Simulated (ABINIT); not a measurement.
# Beyond one shot: SnSe2 (P-3m1), part 2 of 3

Wanted: G0W0 and self-consistent gaps of SnSe2 (P-3m1), with the cost of the cycles.

ABINIT 10.8.3; PBE and many-body steps on it, plane waves. Known limits of the many-body steps: not at the basis limit; no spin-orbit coupling; coarse k mesh.

So far. Step 4 (G0W0): The gap on the mesh goes from 1.10 eV to 1.67 eV, a correction of +0.57 eV. Step 5 (QSGW, cycle 1): Against G0W0 in ABINIT (3×3×2 mesh, 124 bands, screening to 108.8 eV, Godby-Needs plasmon pole), the gap moves by +0.104 eV.

## 6. Screening, 3×3×2 mesh, 124 bands, screening to 108.8 eV

This step: RPA screening on PBE, plane waves, norm-conserving pseudopotentials.

run.abi reads:

```
acell 3*1.0 Angstrom
rprim 
  3.810999999987 0.000000000003 0.000000000000
  -1.905499999996 3.300422813810 0.000000000000
  0.000000000000 0.000000000000 6.136000000000
ntypat 2
znucl 50 34
natom 3
typat 1 2 2
xred 
  0.000000000000 0.000000000000 0.000000000000
  0.333333333333 0.666666666667 0.249000000000
  0.666666666667 0.333333333333 0.751000000000
pp_dirpath "pseudos"
pseudos "Sn.upf, Se.upf"
ecut 48
ngkpt 3 3 2
nshiftk 1
shiftk 0 0 0
kptopt 1
chksymbreak 0
istwfk *1
occopt 1
irdwfk 1
optdriver 3
nband 124
ecuteps 4
inclvkb 2
awtr 1
symchi 1
gwcalctyp 28
mbpt_sciss 0.804 eV
nqptdm 1
qptdm 
  0 0 0
indata_prefix "in"
outdata_prefix "out"
tmpdata_prefix "tmp"
```

Command:

```bash
OMP_NUM_THREADS=1 mpirun -n 4 abinit run.abi > log
```

The log of the run:

```text
.Version 10.8.3 of ABINIT. v10.8.2 released Aug 2026.

 Symmetries : space group P-3 m 1 (#164); Bravais hP (primitive hexag.)
[... echo of the input left out ...]
== DATASET  1 ==================================================================
-   mpi_nproc: 4, omp_nthreads: 1 (-1 if OMP is not activated)

--- !DatasetInfo
iteration_state: {dtset: 1, }
dimensions: {natom: 3, nkpt: 6, mband: 124, nsppol: 1, nspinor: 1, nspden: 1, mpw: 8305, }
cutoff_energies: {ecut:  48.0, pawecutdg:  -1.0, }
electrons: {nelect:   7.00000000E+01, charge:   0.00000000E+00, occopt:   1.00000000E+00, tsmear:   1.00000000E-02, }

 SCREENING: Calculation of the susceptibility and dielectric matrices

 Based on a program developped by R.W. Godby, V. Olevano, G. Onida, and L. Reining.
 Incorporated in ABINIT by V. Olevano, G.-M. Rignanese, and M. Torrent.
.Using double precision arithmetic ; gwpc =  8

[... cell and pseudopotentials left out ...]
--------------------------------------------------------------------------------

 ==== K-mesh for the wavefunctions ====
 Number of points in the irreducible wedge :     6
[... list of points left out ...]
 Together with 12 symmetry operations and time-reversal symmetry
 yields    18 points in the full Brillouin Zone.

 ==== Q-mesh for the screening function ====
 Number of points in the irreducible wedge :     6
[... list of points left out ...]
 Together with 12 symmetry operations and time-reversal symmetry
 yields    18 points in the full Brillouin Zone.

 setmesh: FFT mesh size selected  =    25x   25x   48
          total number of points  =        30000

 vcoul_init : cutoff-mode = AUXILIARY_FUNCTION
 q-points for optical limit:   1
     1)      0.000010    0.000020    0.000030

 Dielectric matrix will be calculated only for some
 selected q points provided by the user through the input variables
 nqptdm and qptdm

- screening: taking advantage of time-reversal symmetry
- Maximum band index for partially occupied states nbvw = 35
- Remaining bands to be divided among processors   nbcw = 89
- Number of bands treated by each node ~22

 rdqps: reading QP wavefunctions of the previous step
        looking for file in_QPS
 file not found, 1st iteration initialized with KS eigenelements

 screening : performing a first self-consistency
 update of the energies in W by a scissor operator
 applying a scissor operator of [eV] :   0.804

 Number of electrons calculated from density =   70.0000; Expected =   70.0000
 average of density, n =  0.134403
 r_s =    1.2111
 omega_plasma =   35.3638 [eV]

 calculating chi0 at frequencies [eV] :
  1    0.000000E+00    0.000000E+00
  2    0.000000E+00    3.536384E+01

--------------------------------------------------------------------------------
  q-point number  1        q = ( 0.000000, 0.000000, 0.000000) [r.l.u.]
--------------------------------------------------------------------------------
[... chi0 elements left out ...]
 For q-point:  0.000010 0.000020 0.000030
  dielectric constant =  15.1304
  dielectric constant without local fields =  17.0470

  Average fulfillment of the sum rule on Im[epsilon] for q-point    1 :     36.14  [%]
[... wings left out ...]
== END DATASET(S) ==============================================================
================================================================================

 -outvars: echo values of variables after computation  --------
           etotal      0.0000000000E+00
            nband         124
             nkpt           6
          spgroup         164
 [... the other variables as echoed above ...]

 Calculation completed.
```

It took 39 s on 4 MPI ranks of Arm Neoverse N1, shared host; peak memory 1.2 GiB; 2.6 min of CPU time.

This step gave:

```yaml
eps_infinity_with_local_fields_on_this_mesh_along_the_program_s_q_direction: 15.13
the_same_without_local_fields: 17.05
plasma_frequency: 35.36 eV
plane_waves_in_the_screening_matrix: 197
```

This screening uses the functional's bands under a rigid shift, the mean opening of the cycle before.

## 7. Screening, 3×3×2 mesh, 124 bands, screening to 108.8 eV

This step: RPA screening on PBE from quasiparticle energies and orbitals, plane waves, norm-conserving pseudopotentials.

run.abi, as its differences from that of step 6:

```diff
@@ -30,7 +30,11 @@
 symchi 1
+irdqps 1
 gwcalctyp 28
-mbpt_sciss 0.804 eV
-nqptdm 1
+nqptdm 5
 qptdm 
-  0 0 0
+  0.3333333333 0.0000000000 0.0000000000
+  0.3333333333 0.3333333333 0.0000000000
+  0.0000000000 0.0000000000 0.5000000000
+  0.3333333333 0.0000000000 0.5000000000
+  0.3333333333 0.3333333333 0.5000000000
 indata_prefix "in"
```

mrgscr.stdin reads:

```
2
merged
q0_SCR
out_SCR
1
```

Command:

```bash
OMP_NUM_THREADS=1 mpirun -n 4 abinit run.abi > log; mrgscr < mrgscr.stdin
```

The log of the run:

```text
.Version 10.8.3 of ABINIT. v10.8.2 released Aug 2026.

 Symmetries : space group P-3 m 1 (#164); Bravais hP (primitive hexag.)
[... echo of the input left out ...]
== DATASET  1 ==================================================================
-   mpi_nproc: 4, omp_nthreads: 1 (-1 if OMP is not activated)

--- !DatasetInfo
iteration_state: {dtset: 1, }
dimensions: {natom: 3, nkpt: 6, mband: 124, nsppol: 1, nspinor: 1, nspden: 1, mpw: 8305, }
cutoff_energies: {ecut:  48.0, pawecutdg:  -1.0, }
[...]
q-point number  1        q = ( 0.333333, 0.000000, 0.000000) [r.l.u.]
--------------------------------------------------------------------------------
[... chi0 elements left out ...]
  Average fulfillment of the sum rule on Im[epsilon] for q-point    2 :     39.25  [%]

--------------------------------------------------------------------------------
  q-point number  2        q = ( 0.333333, 0.333333, 0.000000) [r.l.u.]
--------------------------------------------------------------------------------
[... chi0 elements left out ...]
  Average fulfillment of the sum rule on Im[epsilon] for q-point    3 :     37.52  [%]

 [... 3 further q-points ...]
```

It took 46 s on 4 MPI ranks; peak memory 1.1 GiB.

Numbers from this step:

- plasma frequency: 35.36 eV
- plane waves in the screening matrix: 197

This screening reads the quasiparticle levels of the cycle before.

## 8. QSGW, cycle 2

The corrected levels of the last cycle go back in.

This step: QSGW on PBE, plane waves, norm-conserving pseudopotentials.

run.abi, as its differences from that of step 7:

```diff
@@ -24,12 +24,10 @@
 irdwfk 1
-optdriver 3
+optdriver 4
 nband 124
-ecuteps 4
-inclvkb 2
-awtr 1
-symchi 1
-irdqps 1
 gwcalctyp 28
-nqptdm 5
-qptdm 
+ecutsigx 48
+symsigma 0
+nkptgw 6
+kptgw 
+  0.0000000000 0.0000000000 0.0000000000
   0.3333333333 0.0000000000 0.0000000000
@@ -39,2 +37,14 @@
   0.3333333333 0.3333333333 0.5000000000
+bdgw 
+  30 51
+  30 51
+  30 51
+  30 51
+  30 51
+  30 51
+ecuteps 4
+irdscr 1
+ppmodel 1
+irdqps 1
+rhoqpmix 0.3
 indata_prefix "in"
```

Command:

```bash
OMP_NUM_THREADS=1 mpirun -n 4 abinit run.abi > log
```

The log of the run:

```text
.Version 10.8.3 of ABINIT. v10.8.2 released Aug 2026.

 Symmetries : space group P-3 m 1 (#164); Bravais hP (primitive hexag.)
[... echo of the input left out ...]
== DATASET  1 ==================================================================
-   mpi_nproc: 4, omp_nthreads: 1 (-1 if OMP is not activated)

--- !DatasetInfo
iteration_state: {dtset: 1, }
dimensions: {natom: 3, nkpt: 6, mband: 124, nsppol: 1, nspinor: 1, nspden: 1, mpw: 8305, }
cutoff_energies: {ecut:  48.0, pawecutdg:  -1.0, }
[...]
.  kptgw no:  4; Maximum DeltaE = (   0.072   0.028) for band index: 21
.  kptgw no:  5; Maximum DeltaE = (   0.025  -0.017) for band index: 22
.  kptgw no:  6; Maximum DeltaE = (   0.043   0.001) for band index: 22

== END DATASET(S) ==============================================================
================================================================================

 -outvars: echo values of variables after computation  --------
           etotal      0.0000000000E+00
            nband         124
             nkpt           6
          spgroup         164
 [... the other variables as echoed above ...]

 Calculation completed.
```

The job ended after 3.2 min (4 MPI ranks; peak memory 2.5 GiB).

This step gave:

| Item | Value |
| --- | --- |
| quasiparticle gap on the mesh | 1.761 eV |
| gap of the density functional on the mesh | 1.100 eV |
| k of the valence top | 0, 0, 0 |
| k of the conduction bottom | 0, 0, 0 |
| least direct quasiparticle gap on the computed points | 1.761 eV |

Against the cycle before, the gap moves by −0.015 eV.

## 9. Screening, 3×3×2 mesh, 124 bands, screening to 108.8 eV

This step: RPA screening on PBE, plane waves, norm-conserving pseudopotentials.

run.abi reads:

```
acell 3*1.0 Angstrom
rprim 
  3.810999999987 0.000000000003 0.000000000000
  -1.905499999996 3.300422813810 0.000000000000
  0.000000000000 0.000000000000 6.136000000000
ntypat 2
znucl 50 34
natom 3
typat 1 2 2
xred 
  0.000000000000 0.000000000000 0.000000000000
  0.333333333333 0.666666666667 0.249000000000
  0.666666666667 0.333333333333 0.751000000000
pp_dirpath "pseudos"
pseudos "Sn.upf, Se.upf"
ecut 48
ngkpt 3 3 2
nshiftk 1
shiftk 0 0 0
kptopt 1
chksymbreak 0
istwfk *1
occopt 1
irdwfk 1
optdriver 3
nband 124
ecuteps 4
inclvkb 2
awtr 1
symchi 1
gwcalctyp 28
mbpt_sciss 0.816 eV
nqptdm 1
qptdm 
  0 0 0
indata_prefix "in"
outdata_prefix "out"
tmpdata_prefix "tmp"
```

The log of the run:

```text
.Version 10.8.3 of ABINIT. v10.8.2 released Aug 2026.

 Symmetries : space group P-3 m 1 (#164); Bravais hP (primitive hexag.)
[... echo of the input left out ...]
== DATASET  1 ==================================================================
-   mpi_nproc: 4, omp_nthreads: 1 (-1 if OMP is not activated)

--- !DatasetInfo
iteration_state: {dtset: 1, }
dimensions: {natom: 3, nkpt: 6, mband: 124, nsppol: 1, nspinor: 1, nspden: 1, mpw: 8305, }
cutoff_energies: {ecut:  48.0, pawecutdg:  -1.0, }
[...]
[... chi0 elements left out ...]
 For q-point:  0.000010 0.000020 0.000030
  dielectric constant =  15.0837
  dielectric constant without local fields =  16.9920

  Average fulfillment of the sum rule on Im[epsilon] for q-point    1 :     36.15  [%]
[... wings left out ...]
== END DATASET(S) ==============================================================
================================================================================

 -outvars: echo values of variables after computation  --------
           etotal      0.0000000000E+00
            nband         124
             nkpt           6
          spgroup         164
 [... the other variables as echoed above ...]

 Calculation completed.
```

It took 38 s on 4 MPI ranks; peak memory 1.2 GiB.

Numbers from this step:

```yaml
eps_infinity_with_local_fields_on_this_mesh_along_the_program_s_q_direction: 15.08
the_same_without_local_fields: 16.99
plasma_frequency: 35.36 eV
plane_waves_in_the_screening_matrix: 197
```

This screening uses the functional's bands under a rigid shift, the mean opening of the cycle before.

## 10. Screening, 3×3×2 mesh, 124 bands, screening to 108.8 eV

This step: RPA screening on PBE from quasiparticle energies and orbitals, plane waves, norm-conserving pseudopotentials.

run.abi, as its differences from that of step 9:

```diff
@@ -30,7 +30,11 @@
 symchi 1
+irdqps 1
 gwcalctyp 28
-mbpt_sciss 0.816 eV
-nqptdm 1
+nqptdm 5
 qptdm 
-  0 0 0
+  0.3333333333 0.0000000000 0.0000000000
+  0.3333333333 0.3333333333 0.0000000000
+  0.0000000000 0.0000000000 0.5000000000
+  0.3333333333 0.0000000000 0.5000000000
+  0.3333333333 0.3333333333 0.5000000000
 indata_prefix "in"
```

mrgscr.stdin is that of step 7.

Command:

```bash
OMP_NUM_THREADS=1 mpirun -n 4 abinit run.abi > log; mrgscr < mrgscr.stdin
```

The log of the run:

```text
.Version 10.8.3 of ABINIT. v10.8.2 released Aug 2026.

 Symmetries : space group P-3 m 1 (#164); Bravais hP (primitive hexag.)
[... echo of the input left out ...]
== DATASET  1 ==================================================================
-   mpi_nproc: 4, omp_nthreads: 1 (-1 if OMP is not activated)

--- !DatasetInfo
iteration_state: {dtset: 1, }
dimensions: {natom: 3, nkpt: 6, mband: 124, nsppol: 1, nspinor: 1, nspden: 1, mpw: 8305, }
cutoff_energies: {ecut:  48.0, pawecutdg:  -1.0, }
[...]
q-point number  1        q = ( 0.333333, 0.000000, 0.000000) [r.l.u.]
--------------------------------------------------------------------------------
[... chi0 elements left out ...]
  Average fulfillment of the sum rule on Im[epsilon] for q-point    2 :     39.35  [%]

--------------------------------------------------------------------------------
  q-point number  2        q = ( 0.333333, 0.333333, 0.000000) [r.l.u.]
--------------------------------------------------------------------------------
[... chi0 elements left out ...]
  Average fulfillment of the sum rule on Im[epsilon] for q-point    3 :     37.61  [%]

 [... 3 further q-points ...]
```

Run time: 44 s. Hardware: 4 MPI ranks; peak memory 1.1 GiB.

Numbers from this step:

- plasma frequency: 35.36 eV
- plane waves in the screening matrix: 197

This screening reads the quasiparticle levels of the cycle before.

## 11. QSGW, cycle 3

This step: QSGW on PBE, plane waves, norm-conserving pseudopotentials.

run.abi, as its differences from that of step 10:

```diff
@@ -24,12 +24,10 @@
 irdwfk 1
-optdriver 3
+optdriver 4
 nband 124
-ecuteps 4
-inclvkb 2
-awtr 1
-symchi 1
-irdqps 1
 gwcalctyp 28
-nqptdm 5
-qptdm 
+ecutsigx 48
+symsigma 0
+nkptgw 6
+kptgw 
+  0.0000000000 0.0000000000 0.0000000000
   0.3333333333 0.0000000000 0.0000000000
@@ -39,2 +37,14 @@
   0.3333333333 0.3333333333 0.5000000000
+bdgw 
+  30 51
+  30 51
+  30 51
+  30 51
+  30 51
+  30 51
+ecuteps 4
+irdscr 1
+ppmodel 1
+irdqps 1
+rhoqpmix 0.3
 indata_prefix "in"
```

Command:

```bash
OMP_NUM_THREADS=1 mpirun -n 4 abinit run.abi > log
```

The log of the run:

```text
.Version 10.8.3 of ABINIT. v10.8.2 released Aug 2026.

 Symmetries : space group P-3 m 1 (#164); Bravais hP (primitive hexag.)
[... echo of the input left out ...]
== DATASET  1 ==================================================================
-   mpi_nproc: 4, omp_nthreads: 1 (-1 if OMP is not activated)

--- !DatasetInfo
iteration_state: {dtset: 1, }
dimensions: {natom: 3, nkpt: 6, mband: 124, nsppol: 1, nspinor: 1, nspden: 1, mpw: 8305, }
cutoff_energies: {ecut:  48.0, pawecutdg:  -1.0, }
[...]
.  kptgw no:  4; Maximum DeltaE = (  -0.002  -0.001) for band index: 20
.  kptgw no:  5; Maximum DeltaE = (  -0.005  -0.001) for band index:  3
.  kptgw no:  6; Maximum DeltaE = (  -0.010   0.006) for band index: 22

== END DATASET(S) ==============================================================
================================================================================

 -outvars: echo values of variables after computation  --------
           etotal      0.0000000000E+00
            nband         124
             nkpt           6
          spgroup         164
 [... the other variables as echoed above ...]

 Calculation completed.
```

Run time: 3.2 min. Hardware: 4 MPI ranks; peak memory 2.5 GiB.

This step gave:

```yaml
quasiparticle_gap_on_the_mesh: 1.784 eV
gap_of_the_density_functional_on_the_mesh: 1.100 eV
k_of_the_valence_top: 0, 0, 0
k_of_the_conduction_bottom: 0, 0, 0
least_direct_quasiparticle_gap_on_the_computed_points: 1.784 eV
```

Against the cycle before, the gap moves by +0.023 eV.

## 12. Screening, 3×3×2 mesh, 124 bands, screening to 108.8 eV

This step: RPA screening on PBE, plane waves, norm-conserving pseudopotentials.

run.abi reads:

```
acell 3*1.0 Angstrom
rprim 
  3.810999999987 0.000000000003 0.000000000000
  -1.905499999996 3.300422813810 0.000000000000
  0.000000000000 0.000000000000 6.136000000000
ntypat 2
znucl 50 34
natom 3
typat 1 2 2
xred 
  0.000000000000 0.000000000000 0.000000000000
  0.333333333333 0.666666666667 0.249000000000
  0.666666666667 0.333333333333 0.751000000000
pp_dirpath "pseudos"
pseudos "Sn.upf, Se.upf"
ecut 48
ngkpt 3 3 2
nshiftk 1
shiftk 0 0 0
kptopt 1
chksymbreak 0
istwfk *1
occopt 1
irdwfk 1
optdriver 3
nband 124
ecuteps 4
inclvkb 2
awtr 1
symchi 1
gwcalctyp 28
mbpt_sciss 0.836 eV
nqptdm 1
qptdm 
  0 0 0
indata_prefix "in"
outdata_prefix "out"
tmpdata_prefix "tmp"
```

The log of the run:

```text
.Version 10.8.3 of ABINIT. v10.8.2 released Aug 2026.

 Symmetries : space group P-3 m 1 (#164); Bravais hP (primitive hexag.)
[... echo of the input left out ...]
== DATASET  1 ==================================================================
-   mpi_nproc: 4, omp_nthreads: 1 (-1 if OMP is not activated)

--- !DatasetInfo
iteration_state: {dtset: 1, }
dimensions: {natom: 3, nkpt: 6, mband: 124, nsppol: 1, nspinor: 1, nspden: 1, mpw: 8305, }
cutoff_energies: {ecut:  48.0, pawecutdg:  -1.0, }
[...]
[... chi0 elements left out ...]
 For q-point:  0.000010 0.000020 0.000030
  dielectric constant =  15.0067
  dielectric constant without local fields =  16.9014

  Average fulfillment of the sum rule on Im[epsilon] for q-point    1 :     36.18  [%]
[... wings left out ...]
== END DATASET(S) ==============================================================
================================================================================

 -outvars: echo values of variables after computation  --------
           etotal      0.0000000000E+00
            nband         124
             nkpt           6
          spgroup         164
 [... the other variables as echoed above ...]

 Calculation completed.
```

Wall time 38 s (4 MPI ranks); peak memory 1.2 GiB.

Numbers from this step:

```yaml
eps_infinity_with_local_fields_on_this_mesh_along_the_program_s_q_direction: 15.01
the_same_without_local_fields: 16.90
plasma_frequency: 35.36 eV
plane_waves_in_the_screening_matrix: 197
```

This screening uses the functional's bands under a rigid shift, the mean opening of the cycle before.

## 13. Screening, 3×3×2 mesh, 124 bands, screening to 108.8 eV

This step: RPA screening on PBE from quasiparticle energies and orbitals, plane waves, norm-conserving pseudopotentials.

run.abi, as its differences from that of step 12:

```diff
@@ -30,7 +30,11 @@
 symchi 1
+irdqps 1
 gwcalctyp 28
-mbpt_sciss 0.836 eV
-nqptdm 1
+nqptdm 5
 qptdm 
-  0 0 0
+  0.3333333333 0.0000000000 0.0000000000
+  0.3333333333 0.3333333333 0.0000000000
+  0.0000000000 0.0000000000 0.5000000000
+  0.3333333333 0.0000000000 0.5000000000
+  0.3333333333 0.3333333333 0.5000000000
 indata_prefix "in"
```

mrgscr.stdin is that of step 10.

Command:

```bash
OMP_NUM_THREADS=1 mpirun -n 4 abinit run.abi > log; mrgscr < mrgscr.stdin
```

The log of the run:

```text
.Version 10.8.3 of ABINIT. v10.8.2 released Aug 2026.

 Symmetries : space group P-3 m 1 (#164); Bravais hP (primitive hexag.)
[... echo of the input left out ...]
== DATASET  1 ==================================================================
-   mpi_nproc: 4, omp_nthreads: 1 (-1 if OMP is not activated)

--- !DatasetInfo
iteration_state: {dtset: 1, }
dimensions: {natom: 3, nkpt: 6, mband: 124, nsppol: 1, nspinor: 1, nspden: 1, mpw: 8305, }
cutoff_energies: {ecut:  48.0, pawecutdg:  -1.0, }
[...]
q-point number  1        q = ( 0.333333, 0.000000, 0.000000) [r.l.u.]
--------------------------------------------------------------------------------
[... chi0 elements left out ...]
  Average fulfillment of the sum rule on Im[epsilon] for q-point    2 :     39.35  [%]

--------------------------------------------------------------------------------
  q-point number  2        q = ( 0.333333, 0.333333, 0.000000) [r.l.u.]
--------------------------------------------------------------------------------
[... chi0 elements left out ...]
  Average fulfillment of the sum rule on Im[epsilon] for q-point    3 :     37.61  [%]

 [... 3 further q-points ...]
```

It took 44 s on 4 MPI ranks; peak memory 1.1 GiB; 3 min of CPU time.

This step gave:

| Quantity | Value |
| --- | --- |
| plasma frequency | 35.36 eV |
| plane waves in the screening matrix | 197 |

This screening reads the quasiparticle levels of the cycle before.

(Continued in part 3 of 3.)

[Paths, hosts, dates, memory and timing lines, banners, echoed tables and standing remarks are left out of the program output.]

[Logs are printed without paths, hosts, clocks, repeated set-up lines and the standing remarks that a program may print on its own settings, such as how far it seeks lower states.]

[Runs of the session that timed out or met a known fault of the program may be left out.]

[Hosts, paths, dates, database ids (printed as entryN), source tags and the programs' standing remarks are cut or masked in the printed files.]

[G0W0 gaps are taken among the corrected bands and points alone; a level outside them can change the order at an edge.]

[Where the unnamed code stands beside ABINIT at settings called matched, ABINIT's density can come from a denser mesh and the files from another edition; pairs whose starting gaps differed by over 0.03 eV were left out, so agreement reads better than it is.]
